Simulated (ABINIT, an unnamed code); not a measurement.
## Zr (Zirconium): vibrational entropy S against temperature, fitted and tested on a withheld row

System: Zr (Zirconium), 2 Zr in the cell, space group P6_3/mmc. Cell as run: a = 3.232, b = 3.232, c = 5.179 Å, angles 90.0, 90.0, 120.0°, 2 atoms.

Method: DFT PBE, scalar-relativistic, plane waves, PseudoDojo norm-conserving pseudopotentials (ABINIT 10.8.3). Settings shared by all rows: cutoff 29 Ha, 12×12×6 k-mesh, nonlocal form Legendre, Gaussian occupations, smearing width 0.01 Ha, 3×3×2 q-mesh, DOS mesh 16×16×9. The base run prints -0.46 GPa, mostly the error of a finite basis; the relaxation, with a smoothed and higher cutoff, had brought the cell to rest. These are harmonic frequencies at zero temperature: anharmonic shifts and linewidths and thermal expansion are left out. Electron-phonon sums were run after this but are left out, since no second program bore their λ out within 30 %; a λ that a log prints is not taken as a result. The cutoff lies under the value recommended for these files.

Harmonic thermodynamic functions per atom, summed over the density of states scaled to three modes an atom; melting is ignored.

Computed values, one withheld:

| temperature (K) | vibrational entropy S (J/mol-atom/K) |
| --- | --- |
| 0 | 0.00 |
| 50 | 5.22 |
| 100 | 15.76 |
| 200 | 30.74 |
| 300 | ? |
| 400 | 47.39 |
| 500 | 52.88 |
| 600 | 57.38 |
| 700 | 61.20 |
| 800 | 64.52 |
| 900 | 67.44 |
| 1000 | 70.06 |

Fit the rows given and predict the vibrational entropy S at temperature = 300 K.

**Law.** At high temperature the harmonic entropy is S = 3R [ln(T/θ₀) + 1] + b/T², with kθ₀ the geometric mean of ħω, so S − 3R ln T is a straight line in 1/T² (3R = 24.943 J/(mol K), T in K). Only rows from 300 K up are used. In symbols, S − 3R ln T = c0 + c1 (10⁴/T²), with vibrational entropy S in J/mol-atom/K.

**Fit.** Least squares on 7 rows: the means are 0.026951 for 10⁴/T² and -102.182 for S − 3R ln T; the sums about the means are Sxx = 0.00210642 and Sxy = 0.00741793. So c1 = Sxy/Sxx = 3.5216 and c0 = -102.182 − c1 × 0.026951 = -102.277.

| temperature (K) | 10⁴/T² | S − 3R ln T | computed | fit | computed − fit |
| --- | --- | --- | --- | --- | --- |
| 400 | 0.0625 | -102.0575 | 47.39 | 47.391 | -0.001 |
| 500 | 0.04 | -102.1335 | 52.88 | 52.877 | 0.003 |
| 600 | 0.027778 | -102.1812 | 57.38 | 57.382 | -0.002 |
| 700 | 0.020408 | -102.2062 | 61.20 | 61.201 | -0.001 |
| 800 | 0.015625 | -102.2169 | 64.52 | 64.515 | 0.005 |
| 900 | 0.012346 | -102.2349 | 67.44 | 67.441 | -0.001 |
| 1000 | 0.01 | -102.2429 | 70.06 | 70.061 | -0.001 |

The intercept is 3R (1 − ln θ₀), so θ₀ = exp(1 − c0/3R) = 164 K, or 114 cm⁻¹.

**Prediction.** At temperature = 300 K, 10⁴/T² = 0.11111, the fit gives S − 3R ln T = -101.8857, so the law predicts 40.386 J/mol-atom/K. The computed value is 40.38 J/mol-atom/K, within one unit of its last digit of the prediction. The row lies beyond the fitted rows, so this is an extrapolation.

Measured cost of this study's runs, whether or not they are used above (ABINIT, PBE, Zr, 2 atoms, k-mesh 12×12×6, cutoff 29 Ha), on shared hosts:

| run | q-mesh | hardware | wall time |
| --- | --- | --- | --- |
| single point | – | 16 MPI ranks of Arm Neoverse V1 | 9.9 s |
| phonons by linear response | 3×3×2 | 16 MPI ranks of Arm Neoverse V1 | 15 min |
| phonon density of states | 3×3×2 | 1 thread of Arm Neoverse V1 | 0.59 s |

Each time is that of one step. Some steps read the files of earlier runs, which need not all be listed here.

[Hosts, paths, dates, database ids (printed as entryN), source tags and the programs' standing remarks are cut or masked in the printed files.]
